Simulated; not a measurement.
# Magnetic state of CoO from several starts, part 2 of 2

Aim: find out whether CoO carries moments, and which collinear order costs least.

Plane-wave spin-polarised DFT; first run at r²SCAN with U = 2.27 eV on Co d; each input names its own settings.

So far, largest site moment (μB): step 2 (run 1 (ferro +)) 2.64; step 3 (start 2: antiferro q=(0,0,1/2) +−) 2.59.

## Step 4: Start 3: antiferro q=(1/2,1/2,1/2) +−

Level of this step: r²SCAN with U = 2.27 eV on Co d; plane-wave spin-polarised DFT, collinear, default PAW files, self-consistent single point.

A self-consistent run from these starting moments shows which magnetic state they lead to.

To compare like with like, the orbital state of the lowest run so far is carried over.

This order needs a doubled cell of 4 atoms.

This run holds the same structure in another cell (a 2.996 → 5.992 Å, b 2.996 → 5.180 Å, c 5.992 → 5.180 Å, α 60.3 → 33.8°, β 60.3 → 30.2°, γ 60.3 → 30.2°).

The input, input.yaml:

```yaml
crystal:
  lattice:
    - [3.010939089, 1.7383664936, 4.8798538124]
    - [0.0, 1.7383664936, 4.8798538124]
    - [1.5054695445, -0.8691832468, 4.8798538124]
  atoms:
    - { symbol: Co, position: [0.0, 0.0, 0.0], spin: 3.0 }
    - { symbol: Co, position: [0.5, 0.0, 0.0], spin: -3.0 }
    - { symbol: O, position: [0.75, 0.5, 0.5] }
    - { symbol: O, position: [0.25, 0.5, 0.5] }
magnetization:
  spin_polarized: true
kpoints:
  mp_grid: { grid: [6, 12, 12] }
hamiltonian:
  xc: r2scan
  hubbard:
    occupation_matrices:
      a0_more:
        matrix:
          - [0.998, 0.0, 0.0001, 0.0001, 0.0]
          - [0.0, 0.9942, 0.0, 0.0, -0.002]
          - [0.0001, 0.0, 0.9946, -0.0021, 0.0]
          - [0.0001, 0.0, -0.0021, 0.9961, 0.0]
          - [0.0, -0.002, 0.0, 0.0, 0.9966]
      a0_less:
        matrix:
          - [0.0461, 0.0, -0.014, 0.0136, 0.0]
          - [0.0, 0.6046, 0.0, 0.0, -0.4283]
          - [-0.014, 0.0, 0.6001, -0.4289, 0.0]
          - [0.0136, 0.0, -0.4289, 0.5233, 0.0]
          - [0.0, -0.4283, 0.0, 0.0, 0.5211]
    sites:
      - { site: 0, l: d, u_eff: 2.27, starting_ns: [{ spin: up, occupation_matrix: a0_more }, { spin: down, occupation_matrix: a0_less }] }
      - { site: 1, l: d, u_eff: 2.27, starting_ns: [{ spin: up, occupation_matrix: a0_less }, { spin: down, occupation_matrix: a0_more }] }
scf:
  occupations: { method: fermi_dirac, width: 0.1 }
  lower_state_search: "off"
checkpoint:
  write: ground.run
  compress: false
  write_wavefunctions: false
  write_every: 100000
```

Run with:

```sh
dft run input.yaml --threads 2 --pin off --max-ram 5120MiB --backend cpu --events-out ev --progress --plain --runs-dir out
```

Numbers of over 12 decimals in the logs are rounded to 6 here.

Output:

```text
Warning: crystal.symmetry: narrowed to the stabiliser of the occupation matrices — unitary ops 12 → 4, anti-unitary 12 → 4; lowered by the specified shells (site 0, l: d), (site 1, l: d); largest admitted image defect 4.4e-16, smallest excluded 2.1e-2 — at a splitting's scale: the group the occupation matrices' own texture admits
[...]
Free energy (F): -11398.565641 eV
[...]
Internal energy: -11398.565641 eV  (E = F + TS)
E sigma→0 (E₀):  -11398.565641 eV
Entropy (-TS):   -0.000001 eV (-0.000 meV/atom)
Fermi energy:    14.320791 eV
[...]
--- Specified on-site occupations, and those of the state reported ---
  electrons in the specified blocks: 14.5494 specified, 14.5573 found
[...]
Occupation matrices written to <dir>
[key lines of the parts left out:]
SCF converged after 19 iterations
Magnetization: 0.0000 μB (23.0000 up, 23.0000 down)
```

Run time: 38 s. Hardware: 2 threads of Arm Neoverse V1, shared host; peak memory 0.85 GiB; 73 s of CPU time.

Site moment by atom:

```csv
atom,site moment (μB)
Co1,2.58
Co2,-2.58
O3,0.00
O4,0.00
```

The run ends antiferromagnetic, with moments up to 2.58 μB, 36.8 meV an atom below the first run in free energy.

## Step 5: Start 4: antiferro q=(0,1/2,1/2) +−

The shells start from the occupation matrices of the lowest run so far, in the hope that the orders share one orbital state.

This order needs a doubled cell of 4 atoms.

This run holds the same structure in another cell (a 5.992 → 2.996 Å, b 5.180 → 5.992 Å, α 33.8 → 30.2°, β 30.2 → 55.1°, γ 30.2 → 60.3°).

The input, input.yaml:

```yaml
crystal:
  lattice:
    - [1.5054695445, 0.8691832468, 2.4399269062]
    - [-3.010939089, 1.7383664936, 4.8798538124]
    - [-1.5054695445, -0.8691832468, 4.8798538124]
  atoms:
    - { symbol: Co, position: [0.0, 0.0, 0.0], spin: 3.0 }
    - { symbol: Co, position: [0.0, 0.5, 0.0], spin: -3.0 }
    - { symbol: O, position: [0.5, 0.0, 0.5] }
    - { symbol: O, position: [0.5, 0.5, 0.5] }
magnetization:
  spin_polarized: true
kpoints:
  mp_grid: { grid: [12, 6, 12] }
hamiltonian:
  xc: r2scan
  hubbard:
    occupation_matrices:
      a0_more:
        matrix:
          - [0.998, 0.0, 0.0, 0.0, 0.0]
          - [0.0, 0.9949, 0.0, 0.0, -0.0022]
          - [0.0, 0.0, 0.9949, -0.0022, 0.0]
          - [0.0, 0.0, -0.0022, 0.9959, 0.0]
          - [0.0, -0.0022, 0.0, 0.0, 0.9959]
      a0_less:
        matrix:
          - [0.0488, 0.0, -0.0006, 0.0006, 0.0]
          - [0.0, 0.6052, 0.0, 0.0, -0.4285]
          - [-0.0006, 0.0, 0.6045, -0.4285, 0.0]
          - [0.0006, 0.0, -0.4285, 0.5202, 0.0]
          - [0.0, -0.4285, 0.0, 0.0, 0.5194]
    sites:
      - { site: 0, l: d, u_eff: 2.27, starting_ns: [{ spin: up, occupation_matrix: a0_more }, { spin: down, occupation_matrix: a0_less }] }
      - { site: 1, l: d, u_eff: 2.27, starting_ns: [{ spin: up, occupation_matrix: a0_less }, { spin: down, occupation_matrix: a0_more }] }
scf:
  occupations: { method: fermi_dirac, width: 0.1 }
  lower_state_search: "off"
checkpoint:
  write: ground.run
  compress: false
  write_wavefunctions: false
  write_every: 100000
```

Output:

```text
[...]
Crystal: 4 atoms, lattice volume = 38.313 Å³
Basis set: ecut = 500 eV, 999 PW (Γ), FFT grids on a1, a2−a3, −a1+a3, exchange–correlation on 96×96×128 points (64 copies of the dense FFT grid, shifted against one another)
Bands: 32, of which v1, the nominal top of the filled ones, is band 23 counted from 1 (22 counted from 0)
Symmetry: 2 space group operations
[...]
Free energy (F): -11398.369454 eV
[...]
Internal energy: -11398.369445 eV  (E = F + TS)
E sigma→0 (E₀):  -11398.369449 eV
Entropy (-TS):   -0.000009 eV (-0.002 meV/atom)
Fermi energy:    14.506030 eV
[...]
--- Specified on-site occupations, and those of the state reported ---
  electrons in the specified blocks: 14.5554 specified, 14.4995 found
[...]
Occupation matrices written to <dir>
[key lines of the parts left out:]
SCF converged after 18 iterations
Magnetization: 0.0000 μB (23.0000 up, 23.0000 down)
```

The job ended after 66 s (2 threads; peak memory 1.2 GiB).

The run ends antiferromagnetic, with moments up to 2.63 μB, 12.2 meV an atom above the first run in free energy.

## Step 6: Start 5: antiferro q=(0,0,1/2) +−

An open shell under U can end in several orbital states, so this order is run again from the occupation matrices of the lowest run so far.

input.yaml, the sections that differ from step 5:

```yaml
crystal:
  lattice:
    - [1.5054695445, 0.8691832468, 2.4399269062]
    - [-1.5054695445, 0.8691832468, 2.4399269062]
    - [0.0, -3.4767329872, 4.8798538124]
  atoms:
    - { symbol: Co, position: [0.0, 0.0, 0.0], spin: 3.0 }
    - { symbol: Co, position: [0.0, 0.0, 0.5], spin: -3.0 }
    - { symbol: O, position: [0.5, 0.5, 0.25] }
    - { symbol: O, position: [0.5, 0.5, 0.75] }
kpoints:
  mp_grid: { grid: [12, 12, 6] }
# magnetization, hamiltonian, scf, checkpoint: as in step 5
```

Output:

```text
[...]
Crystal: 4 atoms, lattice volume = 38.313 Å³
Basis set: ecut = 500 eV, 1007 PW (Γ), exchange–correlation on 96×96×180 points (64 copies of the dense FFT grid, shifted against one another)
Bands: 32, of which v1, the nominal top of the filled ones, is band 23 counted from 1 (22 counted from 0)
Symmetry: 4 space group operations
[...]
k-points: 242 of 864
[...]
Free energy (F): -11398.545644 eV
[...]
Internal energy: -11398.545644 eV  (E = F + TS)
E sigma→0 (E₀):  -11398.545644 eV
Entropy (-TS):   -0.000000 eV (-0.000 meV/atom)
Fermi energy:    14.272121 eV
[...]
--- Specified on-site occupations, and those of the state reported ---
  electrons in the specified blocks: 14.5554 specified, 14.5523 found
[...]
Occupation matrices written to <dir>
[key lines of the parts left out:]
SCF converged after 20 iterations
Magnetization: -0.0000 μB (23.0000 up, 23.0000 down)
```

The job ended after 72 s (2 threads; peak memory 0.93 GiB).

The run ends antiferromagnetic, with moments up to 2.59 μB, 31.8 meV an atom below the first run in free energy.

It ends on the same state as the earlier run of this order.

## Step 7: Start 6: ferro +

The same order again, its shells started from the orbital state of the lowest run.

Edit input.yaml of step 6 so:

```diff
@@ -4,8 +4,6 @@
     - [-1.5054695445, 0.8691832468, 2.4399269062]
-    - [0.0, -3.4767329872, 4.8798538124]
+    - [0.0, -1.7383664936, 2.4399269062]
   atoms:
     - { symbol: Co, position: [0.0, 0.0, 0.0], spin: 3.0 }
-    - { symbol: Co, position: [0.0, 0.0, 0.5], spin: -3.0 }
-    - { symbol: O, position: [0.5, 0.5, 0.25] }
-    - { symbol: O, position: [0.5, 0.5, 0.75] }
+    - { symbol: O, position: [0.5, 0.5, 0.5] }
 magnetization:
@@ -13,3 +11,3 @@
 kpoints:
-  mp_grid: { grid: [12, 12, 6] }
+  mp_grid: { grid: [12, 12, 12] }
 hamiltonian:
@@ -34,3 +32,2 @@
       - { site: 0, l: d, u_eff: 2.27, starting_ns: [{ spin: up, occupation_matrix: a0_more }, { spin: down, occupation_matrix: a0_less }] }
-      - { site: 1, l: d, u_eff: 2.27, starting_ns: [{ spin: up, occupation_matrix: a0_less }, { spin: down, occupation_matrix: a0_more }] }
 scf:
```

Output:

```text
[...]
Crystal: 2 atoms, lattice volume = 19.156 Å³
Basis set: ecut = 500 eV, 531 PW (Γ), exchange–correlation on 96×96×96 points (64 copies of the dense FFT grid, shifted against one another)
Bands: 17, of which v1, the nominal top of the filled ones, is band 12 counted from 1 (11 counted from 0)
Symmetry: 4 space group operations
k-points: 476 of 1728
[...]
Free energy (F): -5699.209200 eV
[...]
Internal energy: -5699.209196 eV  (E = F + TS)
E sigma→0 (E₀):  -5699.209198 eV
Entropy (-TS):   -0.000004 eV (-0.002 meV/atom)
Fermi energy:    14.349437 eV
[...]
--- Specified on-site occupations, and those of the state reported ---
  electrons in the specified blocks: 7.2777 specified, 7.2561 found
[...]
Occupation matrices written to <dir>
[key lines of the parts left out:]
SCF converged after 14 iterations
Magnetization: 3.0000 μB (13.0000 up, 10.0000 down)
```

The job ended after 32 s (2 threads; peak memory 0.64 GiB).

The run ends ferromagnetic, with moments up to 2.64 μB.

It ends on the same state as the earlier run of this order.

## Step 8: The states side by side

Lowest of the starts tried; no proof of the ground state. Ranking, by row:

```csv
typed order,final state,order kept,energy over the lowest (meV an atom),energy (meV a magnetic atom),largest moment (μB),net moment (μB a cell),atoms
"antiferro q=(1/2,1/2,1/2) +-",antiferromagnetic,yes,0,0,2.584,0,4
"antiferro q=(0,0,1/2) +-",antiferromagnetic,yes,4.999,9.998,2.587,0,4
ferro +,ferromagnetic,yes,36.81,73.62,2.637,3,2
"antiferro q=(0,1/2,1/2) +-",antiferromagnetic,yes,49.05,98.09,2.634,0,4
```

## Step 9: What came out

```
lowest state found                : antiferromagnetic (typed antiferro q=(1/2,1/2,1/2) +−)
largest site moment in that state : 2.58 μB
net moment a cell in that state   : 0 μB
next state                        : antiferromagnetic, 10.00 meV a magnetic atom higher
```

**Reading.** Of the runs that finished, the antiferromagnetic state from the start «antiferro q=(1/2,1/2,1/2) +−» lies lowest, with moments up to 2.58 μB, 10.0 meV a magnetic atom below the next, another antiferromagnetic state. The moments on Co change by no more than 3 % between the orders, so they keep their size.

Caveats: Only the starts of this study were tried; further patterns, canted and longer-period orders are not in the ranking. The cell is a computed entry of a database, at its computed volume; whether it is the phase that this substance takes at low temperature was not checked, so the results belong to this structure alone. The program's own search for lower states was off in the run that this rests on.

[Logs and program files are shortened in this print: banners, set-up blocks, solver, clock and traceback lines can be left out without a mark of their own.]

[Logs are printed without paths, hosts, clocks, repeated set-up lines and the standing remarks that a program may print on its own settings, such as how far it seeks lower states.]

[Hosts, paths, dates, database ids (printed as entryN), source tags and the programs' standing remarks are cut or masked in the printed files.]

[Where a cell is said to come from a database of computed structures, the database is the Materials Project.]
